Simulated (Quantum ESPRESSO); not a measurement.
# BAs: pressure against volume, fitted and tested on a withheld row

System: BAs, 1 B and 1 As in the cell, space group F-43m. From the study “BAs (F-43m): phonon deformation potentials, worked out”.

Method: DFT PBE, scalar-relativistic, plane waves, PseudoDojo norm-conserving pseudopotentials (Quantum ESPRESSO 7.5). Settings shared by all rows: cutoff 92 Ry, 12×12×12 k-mesh, fixed occupations, SCF threshold 1.00e-12 Ry.

Each row is one run; the cell is scaled evenly and the fractional positions agree within 0.0002.

The table, with one value held back (times on 4 MPI ranks of Arm Neoverse V2, shared host):

```tsv
volume (Å³/atom)	pressure (GPa)	time
13.067	9.22	9.4 s
13.485	?	10 s
13.902	0.00	10 s
14.319	-3.65	9.8 s
14.736	-6.78	14 s
```

**Question.** What pressure should the row at volume = 13.485 Å³/atom hold? Fit a suitable law to the other rows.

**Law.** The bulk modulus is B = −dP/d ln V, and it changes with volume, so the pressure is fitted as a parabola in u = ln(V/13.902). In symbols, P = c0 + c1 u + c2 u², with pressure in GPa.

**Fit.** Least squares on 4 rows gives c0 = 0.0079887, c1 = -132.074 and c2 = 268.38.

```tsv
volume (Å³/atom)	u	computed	fit	computed − fit
13.067	-0.061943	9.22	9.219	0.001
13.902	0	0.00	0.008	-0.008
14.319	0.029555	-3.65	-3.661	0.011
14.736	0.058261	-6.78	-6.776	-0.004
```

At V = 13.902, where u = 0, the slope gives B = −dP/d ln V = 132 GPa. The fit crosses zero pressure at u = 6.1e-5, V = 13.9 Å³/atom.

**Prediction.** At volume = 13.485 Å³/atom, u = -0.030455, so the law predicts 4.279 GPa. The computed value is 4.26 GPa, 0.019 below the prediction (0.4 % of it). The row lies between fitted rows, so this is an interpolation.

[Host names and launcher messages were left out of these logs when they were recorded.]

[Logs are printed without paths, hosts, clocks, repeated set-up lines and the standing remarks that a program may print on its own settings, such as how far it seeks lower states.]

[Hosts, paths, dates, database ids (printed as entryN), source tags and the programs' standing remarks are cut or masked in the printed files.]
